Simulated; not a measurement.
# Electron–phonon scattering in TaS2 (R-3m), part 2 of 3

How good a conductor is TaS2 (R-3m) when only phonons scatter, and how much computing does the answer need?

DFT PBEsol, scalar-relativistic, plane waves, PAW.

So far, log mean phonon energy ħω_log (meV): step 5 (resistivity: q 2×2×2, k 6×6×6, scattering 8×8×8) 14.9. The relaxed cell has a = 3.321, c = 18.419 Å (conventional setting).

## 7. Electron–phonon run: Fermi–Dirac smearing of 0.25 eV

A wider smearing, here an electronic temperature near 2,900 K, can hold a lattice whose soft mode comes from sharp features of the Fermi surface; what follows then describes hot electrons.

input.yaml reads:

```yaml
crystal:
  lattice:
    - [1.6604594015, 0.9586666824, 6.1395837912]
    - [-1.6604594015, 0.9586666824, 6.1395837912]
    - [0.0, -1.9173333648, 6.1395837912]
  atoms:
    - { symbol: Ta, position: [0.0, 0.0, 0.0] }
    - { symbol: S, position: [0.2497989852, 0.2497989852, 0.2497989852] }
    - { symbol: S, position: [0.7502010148, 0.7502010148, 0.7502010148] }
kpoints:
  mp_grid: { grid: [9, 9, 9] }
hamiltonian:
  xc: pbesol
scf:
  occupations: { method: fermi_dirac, width: 0.25 }
output:
  eigenvalues: true
phonons:
  method: dfpt
  qmesh: [3, 3, 3]
  temperatures: { t_max: 1000, t_step: 50 }
  qpath:
    path:
      - [[0.0, 0.0, 0.0], [0.5, 0.5, 0.5], [0.81707911, 0.18292089, 0.5]]
      - [[0.5, -0.18292089, 0.18292089], [0.5, 0.0, 0.0], [0.0, 0.0, 0.0], [0.34146044, -0.34146044, 0.0]]
      - [[0.65853956, 0.0, 0.34146044], [0.5, 0.0, 0.5], [0.0, 0.0, 0.0]]
    npoints: 10
  electrical_resistivity:
    mesh: [12, 12, 12]
    temperatures: [20.0, 50.0, 77.0, 100.0, 150.0, 200.0, 300.0, 400.0, 600.0, 800.0]
  superconductivity: { mesh: [12, 12, 12] }
```

On the command line:

```sh
$ dft run input.yaml --threads 4 --pin off --max-ram 10240MiB --backend cpu --events-out ev --progress --plain --runs-dir out
```

Run time: 15 min. Hardware: 4 threads of Arm Neoverse V2, shared host; peak memory 4.5 GiB; 60 min of CPU time.

Numbers from this step:

```yaml
zero_point_energy: 0.1252 eV/cell
highest_frequency_solved_or_plainly_interpolated: 373 cm⁻¹
debye_temperature_second_moment: 467 K
resistivity_at_300_k: 209.7 μΩ cm, mean of the axes
coupling_constant_lambda: 1.269
density_of_states_at_the_fermi_level: 0.874 states/eV a spin and cell
log_mean_phonon_energy_omega_log: 10.32 meV
transport_coupling_constant_lambda_tr: 2.222, 2.222, 1.363 (xx, yy, zz)
drude_plasma_energy: 5.521, 5.521, 1.635 eV (xx, yy, zz)
resistivity_times_mean_free_path: 9.906, 9.906, 78.72 × 10⁻¹⁶ Ω m² (xx, yy, zz)
second_moment_phonon_energy_omega: 17.57 meV
```

Solved on the 3×3×3 mesh alone; all other wavevectors are interpolated. Phonon branches along the path, in cm⁻¹:

| point | branch 1 | branch 2 | branch 3 | branch 4 | branch 5 | branch 6 | branch 7 | branch 8 | branch 9 |
| --- | --- | --- | --- | --- | --- | --- | --- | --- | --- |
| Γ | 0 | 0 | 0 | 210 | 210 | 263 | 263 | 366 | 366 |
| halfway | 9 | 9 | 25 | 210 | 210 | 262 | 262 | 363 | 370 |
| T | 14 | 14 | 35 | 210 | 210 | 262 | 262 | 363 | 373 |
| halfway | 67 | 69 | 71 | 241 | 266 | 284 | 295 | 344 | 347 |
| H2 | 86 | 87 | 92 | 292 | 299 | 302 | 325 | 326 | 333 |
| jump to H0 | 86 | 87 | 92 | 292 | 299 | 302 | 325 | 326 | 333 |
| halfway | 71 | 88 | 91 | 272 | 290 | 305 | 320 | 334 | 344 |
| L | 51 | 87 | 90 | 244 | 286 | 304 | 319 | 340 | 352 |
| halfway | 58 | 65 | 67 | 229 | 271 | 280 | 287 | 343 | 352 |
| Γ | 0 | 0 | 0 | 210 | 210 | 263 | 263 | 366 | 366 |
| halfway | 68 | 68 | 74 | 246 | 270 | 287 | 302 | 337 | 348 |
| S0 | 86 | 88 | 91 | 292 | 300 | 302 | 325 | 326 | 332 |
| jump to S2 | 86 | 88 | 91 | 292 | 300 | 302 | 325 | 326 | 332 |
| halfway | 67 | 89 | 92 | 266 | 289 | 305 | 319 | 335 | 345 |
| F | 51 | 87 | 90 | 243 | 286 | 304 | 317 | 341 | 352 |
| halfway | 60 | 64 | 67 | 229 | 270 | 280 | 288 | 342 | 353 |
| Γ | 0 | 0 | 0 | 210 | 210 | 263 | 263 | 366 | 366 |

The Eliashberg function α²F has structure finer than the step of the table below, so its rows give means over 1 meV, whole bins alone (the curve runs from 0.18 to 45.9 meV). Peaks (meV: height): α²F 7.0: 1.10, 34.8: 0.290, 39.8: 0.569, 42.0: 0.616, 45.6: 0.495; α²F tr 7.0: 1.91, 34.8: 0.352, 39.8: 0.584, 42.0: 0.732.

Table of Eliashberg function α²F by phonon energy; means over each step:

| phonon energy (meV) | α²F | α²F tr |
| --- | --- | --- |
| 1 | 5.1e-4 | 1.3e-4 |
| 2 | 0.00305 | 0.00161 |
| 3 | 0.00614 | 0.00416 |
| 4 | 0.0111 | 0.00910 |
| 5 | 0.0319 | 0.0404 |
| 6 | 0.390 | 0.775 |
| 7 | 1.00 | 1.79 |
| 8 | 0.838 | 1.38 |
| 9 | 0.772 | 1.14 |
| 10 | 0.478 | 0.660 |
| 11 | 0.363 | 0.484 |
| 12 | 0.306 | 0.425 |
| 13 | 0.0619 | 0.0853 |
| 14 | 2.2e-5 | 3.2e-5 |
| 15 | 0 | 0 |
| 16 | 0 | 0 |
| 17 | 0 | 0 |
| 18 | 0 | 0 |
| 19 | 0 | 0 |
| 20 | 0 | 0 |
| 21 | 0 | 0 |
| 22 | 0 | 0 |
| 23 | 0 | 0 |
| 24 | 0 | 0 |
| 25 | 0 | 0 |
| 26 | 0.00775 | 0.00904 |
| 27 | 0.0619 | 0.0841 |
| 28 | 0.0903 | 0.119 |
| 29 | 0.108 | 0.139 |
| 30 | 0.155 | 0.191 |
| 31 | 0.201 | 0.237 |
| 32 | 0.161 | 0.174 |
| 33 | 0.256 | 0.248 |
| 34 | 0.254 | 0.286 |
| 35 | 0.237 | 0.279 |
| 36 | 0.176 | 0.197 |
| 37 | 0.128 | 0.159 |
| 38 | 0.129 | 0.173 |
| 39 | 0.0781 | 0.103 |
| 40 | 0.322 | 0.325 |
| 41 | 0.262 | 0.282 |
| 42 | 0.556 | 0.648 |
| 43 | 0.419 | 0.436 |
| 44 | 0.293 | 0.233 |
| 45 | 0.202 | 0.0889 |

Resistivity, by row:

| T (K) | ρ_xx (μΩ cm) | ρ_yy | ρ_zz | ρ by Ziman's lowest order, mean | ρ by relaxation times, mean | within 2 % of the coarser mesh |
| --- | --- | --- | --- | --- | --- | --- |
| 20 | 0.4335 | 0.4335 | 4.637 | 3.479 | 1.861 | no |
| 50 | 7.491 | 7.491 | 50.16 | 26.44 | 20.11 | no |
| 77 | 14.53 | 14.53 | 95.9 | 48.37 | 38.45 | no |
| 100 | 20.43 | 20.43 | 135.6 | 67.3 | 54.34 | no |
| 150 | 33.31 | 33.31 | 224.2 | 108.9 | 89.73 | no |
| 200 | 46.1 | 46.1 | 312.7 | 150.4 | 125.1 | no |
| 300 | 71.18 | 71.18 | 486.7 | 232.2 | 194.5 | no |
| 400 | 95.71 | 95.71 | 658.8 | 313.4 | 263 | no |
| 600 | 143.7 | 143.7 | 1008 | 478.3 | 400.9 | no |
| 800 | 190.6 | 190.6 | 1367 | 648.1 | 541.3 | no |

Some points of the scattering mesh along the symmetry lines, up to three branches each (those of largest λ), at most 39 rows; the frequencies are those of the scattering step, which can differ from the solved and plainly interpolated ones; single rows converge slowly. Mode couplings:

| q1 | q2 | q3 | branch | ħω (meV) | λ_q | half width (meV) |
| --- | --- | --- | --- | --- | --- | --- |
| 0.3333 | 0.3333 | 0.3333 | 1 | 1.42 | 0.342 | 0.0019 |
| 0.3333 | 0.3333 | 0.3333 | 2 | 1.42 | 0.342 | 0.0019 |
| 0.3333 | 0.3333 | 0.3333 | 3 | 3.74 | 0.071 | 0.00273 |
| 0.4167 | 0 | 0 | 2 | 11.46 | 0.128 | 0.0462 |
| 0.4167 | 0 | 0 | 4 | 30.39 | 0.0418 | 0.106 |
| 0.4167 | 0 | 0 | 8 | 42.13 | 0.028 | 0.136 |
| 0.0833 | 0 | 0 | 1 | 1.94 | 0.211 | 0.00219 |
| 0.0833 | 0 | 0 | 3 | 5.35 | 0.928 | 0.073 |
| 0.0833 | 0 | 0 | 9 | 45.6 | 0.614 | 3.5 |
| 0.3333 | 0 | 0.3333 | 1 | 7.44 | 1.26 | 0.191 |
| 0.3333 | 0 | 0.3333 | 3 | 9.91 | 0.121 | 0.0326 |
| 0.3333 | 0 | 0.3333 | 9 | 43.03 | 0.0488 | 0.248 |

The Eliashberg function α²F has structure finer than the step of the table below, so its rows give means over 1 meV, whole bins alone (the curve runs from 0.18 to 45.9 meV). Peaks (meV: height): α²F 7.0: 1.10, 34.8: 0.290, 39.8: 0.569, 42.0: 0.616, 45.6: 0.495; Ta 7.0: 1.01; S 7.4: 0.099, 30.8: 0.240, 34.8: 0.280, 39.8: 0.563, 42.0: 0.568, 45.6: 0.491.

Table of Eliashberg function α²F by phonon energy; means over each step:

| phonon energy (meV) | α²F | Ta | S |
| --- | --- | --- | --- |
| 1 | 5.1e-4 | 4.0e-4 | 1.4e-4 |
| 2 | 0.00305 | 0.00226 | 7.9e-4 |
| 3 | 0.00614 | 0.00458 | 0.00154 |
| 4 | 0.0111 | 0.00850 | 0.00263 |
| 5 | 0.0319 | 0.0259 | 0.00603 |
| 6 | 0.390 | 0.347 | 0.0425 |
| 7 | 1.00 | 0.911 | 0.0895 |
| 8 | 0.838 | 0.763 | 0.0741 |
| 9 | 0.772 | 0.712 | 0.0599 |
| 10 | 0.478 | 0.438 | 0.0404 |
| 11 | 0.363 | 0.329 | 0.0344 |
| 12 | 0.306 | 0.277 | 0.0291 |
| 13 | 0.0619 | 0.0550 | 0.00683 |
| 14 | 2.2e-5 | 2.0e-5 | 3.0e-6 |
| 15 | 0 | 0 | 0 |
| 16 | 0 | 0 | 0 |
| 17 | 0 | 0 | 0 |
| 18 | 0 | 0 | 0 |
| 19 | 0 | 0 | 0 |
| 20 | 0 | 0 | 0 |
| 21 | 0 | 0 | 0 |
| 22 | 0 | 0 | 0 |
| 23 | 0 | 0 | 0 |
| 24 | 0 | 0 | 0 |
| 25 | 0 | 0 | 0 |
| 26 | 0.00775 | 0.00173 | 0.00602 |
| 27 | 0.0619 | 0.0114 | 0.0505 |
| 28 | 0.0903 | 0.0130 | 0.0773 |
| 29 | 0.108 | 0.0120 | 0.0963 |
| 30 | 0.155 | 0.0129 | 0.142 |
| 31 | 0.201 | 0.0128 | 0.188 |
| 32 | 0.161 | 0.00684 | 0.155 |
| 33 | 0.256 | 0.00625 | 0.250 |
| 34 | 0.254 | 0.00806 | 0.246 |
| 35 | 0.237 | 0.0103 | 0.227 |
| 36 | 0.176 | 0.0116 | 0.164 |
| 37 | 0.128 | 0.00850 | 0.120 |
| 38 | 0.129 | 0.00698 | 0.122 |
| 39 | 0.0781 | 8.2e-4 | 0.0773 |
| 40 | 0.322 | 0.00565 | 0.316 |
| 41 | 0.262 | 0.0152 | 0.247 |
| 42 | 0.556 | 0.0413 | 0.514 |
| 43 | 0.419 | 0.0376 | 0.381 |
| 44 | 0.293 | 0.0259 | 0.267 |
| 45 | 0.202 | 0.0110 | 0.191 |

λ by element:

| share in the modes' patterns | λ |
| --- | --- |
| Ta | 0.9593 |
| S | 0.3093 |

λ by pair of elements:

| motions of the sites of | λ |
| --- | --- |
| Ta-Ta | 1.176 |
| Ta-S | -0.4399 |
| S-S | 0.5322 |

Largest shares of lambda; single rows converge slowly. Strongest modes:

| q1 | q2 | q3 | star | branch | ħω (meV) | λ_q | half width (meV) |
| --- | --- | --- | --- | --- | --- | --- | --- |
| 0 | 0.08333 | -0.25 | 12 | 1 | 6.246 | 1.637 | 0.1754 |
| 0 | 0.08333 | 0.3333 | 12 | 1 | 6.24 | 1.624 | 0.1737 |
| 0.08333 | 0.1667 | -0.1667 | 12 | 1 | 6.286 | 1.623 | 0.1761 |
| 0.08333 | -0.25 | -0.1667 | 12 | 1 | 6.342 | 1.595 | 0.1762 |
| 0.08333 | 0.1667 | 0.4167 | 12 | 1 | 6.279 | 1.588 | 0.1719 |
| 0 | 0.25 | 0.3333 | 12 | 1 | 6.402 | 1.574 | 0.1771 |
| 0.08333 | 0.3333 | 0.4167 | 12 | 1 | 6.454 | 1.565 | 0.179 |
| 0.1667 | 0.4167 | -0.5 | 12 | 1 | 6.491 | 1.548 | 0.1791 |

300 K. The cumulative share of the conductivity by mean free path:

| mean free path (nm) | along x | along z |
| --- | --- | --- |
| 0.562 | 0.00257 | 0.00854 |
| 0.631 | 0.00349 | 0.00874 |
| 0.708 | 0.00433 | 0.00934 |
| 0.794 | 0.0128 | 0.0262 |
| 0.891 | 0.0583 | 0.0823 |
| 1 | 0.152 | 0.168 |
| 1.12 | 0.236 | 0.271 |
| 1.26 | 0.319 | 0.442 |
| 1.41 | 0.397 | 0.651 |
| 1.58 | 0.474 | 0.693 |
| 1.78 | 0.606 | 0.768 |
| 2.00 | 0.761 | 0.838 |
| 2.24 | 0.935 | 0.933 |
| 2.51 | 0.997 | 0.994 |

Resistivity by mesh:

| mesh | T (K) | mean rho (μΩ cm) |
| --- | --- | --- |
| 12x12x12 | 20 | 1.835 |
| 12x12x12 | 300 | 209.7 |
| 12x12x12 | 800 | 582.6 |
| 6x6x6 | 20 | 2.154 |
| 6x6x6 | 300 | 275.7 |
| 6x6x6 | 800 | 749.9 |
| 3x3x3 | 20 | 2.123 |
| 3x3x3 | 300 | 298.7 |
| 3x3x3 | 800 | 681.1 |

Rigid bands, phonons held. Density of states per spin and coupling constant against shift of the Fermi level:

| shift of the Fermi level (eV) | N (states/eV a spin) | λ |
| --- | --- | --- |
| -0.138 | 0.594 | 1.02 |
| -0.130 | 0.601 | 1.03 |
| -0.124 | 0.606 | 1.04 |
| -0.115 | 0.613 | 1.05 |
| -0.110 | 0.617 | 1.06 |
| -0.101 | 0.622 | 1.07 |
| -0.092 | 0.628 | 1.08 |
| -0.086 | 0.632 | 1.09 |
| -0.078 | 0.640 | 1.11 |
| -0.072 | 0.644 | 1.12 |
| -0.063 | 0.650 | 1.13 |
| -0.055 | 0.659 | 1.14 |
| -0.049 | 0.666 | 1.15 |
| -0.040 | 0.678 | 1.17 |
| -0.035 | 0.686 | 1.18 |
| -0.026 | 0.699 | 1.19 |
| -0.017 | 0.712 | 1.20 |
| -0.011 | 0.720 | 1.21 |
| -0.003 | 0.735 | 1.23 |
| 0.003 | 0.747 | 1.24 |
| 0.011 | 0.767 | 1.26 |
| 0.017 | 0.774 | 1.26 |
| 0.026 | 0.782 | 1.28 |
| 0.035 | 0.789 | 1.29 |
| 0.040 | 0.793 | 1.30 |
| 0.049 | 0.81 | 1.32 |
| 0.055 | 0.884 | 1.40 |
| 0.063 | 0.899 | 1.42 |
| 0.072 | 0.889 | 1.42 |
| 0.078 | 0.822 | 1.36 |
| 0.086 | 0.805 | 1.35 |
| 0.092 | 0.801 | 1.35 |
| 0.101 | 0.802 | 1.35 |
| 0.110 | 0.803 | 1.36 |
| 0.115 | 0.804 | 1.37 |
| 0.124 | 0.807 | 1.38 |
| 0.130 | 0.811 | 1.39 |
| 0.138 | 0.822 | 1.41 |

Table of share of the Fermi-level states by lambda of a state:

| lambda of a state | share of the Fermi-level states |
| --- | --- |
| 0.730 | 0.155 |
| 0.799 | 0.0054 |
| 0.868 | 0.141 |
| 0.937 | 0.0516 |
| 1.010 | 0.0245 |
| 1.070 | 0.0735 |
| 1.140 | 0.128 |
| 1.210 | 0.0471 |
| 1.280 | 0.0245 |
| 1.350 | 0.0348 |
| 1.420 | 0.0176 |
| 1.490 | 0.0217 |
| 1.560 | 0.0199 |
| 1.630 | 0.0027 |
| 1.700 | 0.0084 |
| 1.760 | 0.0072 |
| 1.830 | 0.0151 |
| 1.900 | 0.034 |
| 1.970 | 0.0668 |
| 2.040 | 0.0996 |
| 2.110 | 0.0208 |
| 2.180 | 0 |
| 2.250 | 0 |
| 2.320 | 4.0e-4 |

The modes has structure finer than the step of the table below, so its rows give means over 10 cm⁻¹, whole bins alone (the curve runs from -10 to 394 cm⁻¹). Peaks (cm⁻¹: height): S 86.6: 0.0103, 287.4: 0.0691, 320.5: 0.0598, 340.8: 0.0836; Ta 66.3: 0.0627, 86.6: 0.0887.

Phonopy on the run's constants, 19x19x19 mesh, Gaussian sigma 2.9 cm⁻¹. Modes against wavenumber; means over each step; values in 1/cm⁻¹/cell:

| wavenumber (cm⁻¹) | S | Ta |
| --- | --- | --- |
| 0 | 4.7e-5 | 1.3e-4 |
| 10 | 2.4e-4 | 6.9e-4 |
| 20 | 8.8e-4 | 0.00262 |
| 30 | 0.00175 | 0.00537 |
| 40 | 0.00269 | 0.00899 |
| 50 | 0.00401 | 0.0187 |
| 60 | 0.00716 | 0.0472 |
| 70 | 0.00745 | 0.0531 |
| 80 | 0.00762 | 0.0567 |
| 90 | 0.00700 | 0.0640 |
| 100 | 3.0e-4 | 0.00315 |
| 110 | 0 | 0 |
| 120 | 0 | 0 |
| 130 | 0 | 0 |
| 140 | 0 | 0 |
| 150 | 0 | 0 |
| 160 | 0 | 0 |
| 170 | 0 | 0 |
| 180 | 0 | 0 |
| 190 | 0 | 0 |
| 200 | 7.4e-5 | 2.3e-5 |
| 210 | 0.00456 | 0.00139 |
| 220 | 0.0105 | 0.00251 |
| 230 | 0.0131 | 0.00214 |
| 240 | 0.0216 | 0.00233 |
| 250 | 0.0208 | 0.00169 |
| 260 | 0.0271 | 0.00101 |
| 270 | 0.0439 | 0.00108 |
| 280 | 0.0558 | 0.00216 |
| 290 | 0.0616 | 0.00450 |
| 300 | 0.0443 | 0.00330 |
| 310 | 0.0172 | 6.2e-4 |
| 320 | 0.0462 | 8.3e-4 |
| 330 | 0.0458 | 0.00277 |
| 340 | 0.0771 | 0.00615 |
| 350 | 0.0467 | 0.00365 |
| 360 | 0.0201 | 0.00213 |
| 370 | 0.00436 | 8.5e-4 |
| 380 | 1.1e-4 | 3.4e-5 |

Harmonic mean-square displacement, third of the trace. U eq, by row:

| T (K) | Ta1 U_eq (Å²) | S2 U_eq (Å²) | S3 U_eq (Å²) |
| --- | --- | --- | --- |
| 0 | 0.00128 | 0.00226 | 0.00226 |
| 100 | 0.00392 | 0.00421 | 0.00421 |
| 300 | 0.0112 | 0.01002 | 0.01002 |
| 600 | 0.0223 | 0.01943 | 0.01943 |

Some states were left unconverged by the eigensolver. By its own test the run is not converged in the mesh. λ = 1.27 and 210 μΩ cm at 300 K, against 0.769 and 139 in the run with q 2×2×2, k 6×6×6, scattering 8×8×8 (+65.1 % and +50.5 %). N(E_F) moves by +12.8 % and the coupling-weighted phonon energy by -19.7 %; λ goes as N/ω², which would give +74.8 % if the matrix elements stayed. The run's own test puts 34 % between its two finest meshes on the component of the resistivity at 300 K that moves most. A wide smearing, an electronic temperature of thousands of kelvin, holds the lattice stable and may only mask the instability.

(Continued in part 3 of 3.)

[Logs are printed without paths, hosts, clocks, repeated set-up lines and the standing remarks that a program may print on its own settings, such as how far it seeks lower states.]

[Hosts, paths, dates, database ids (printed as entryN), source tags and the programs' standing remarks are cut or masked in the printed files.]
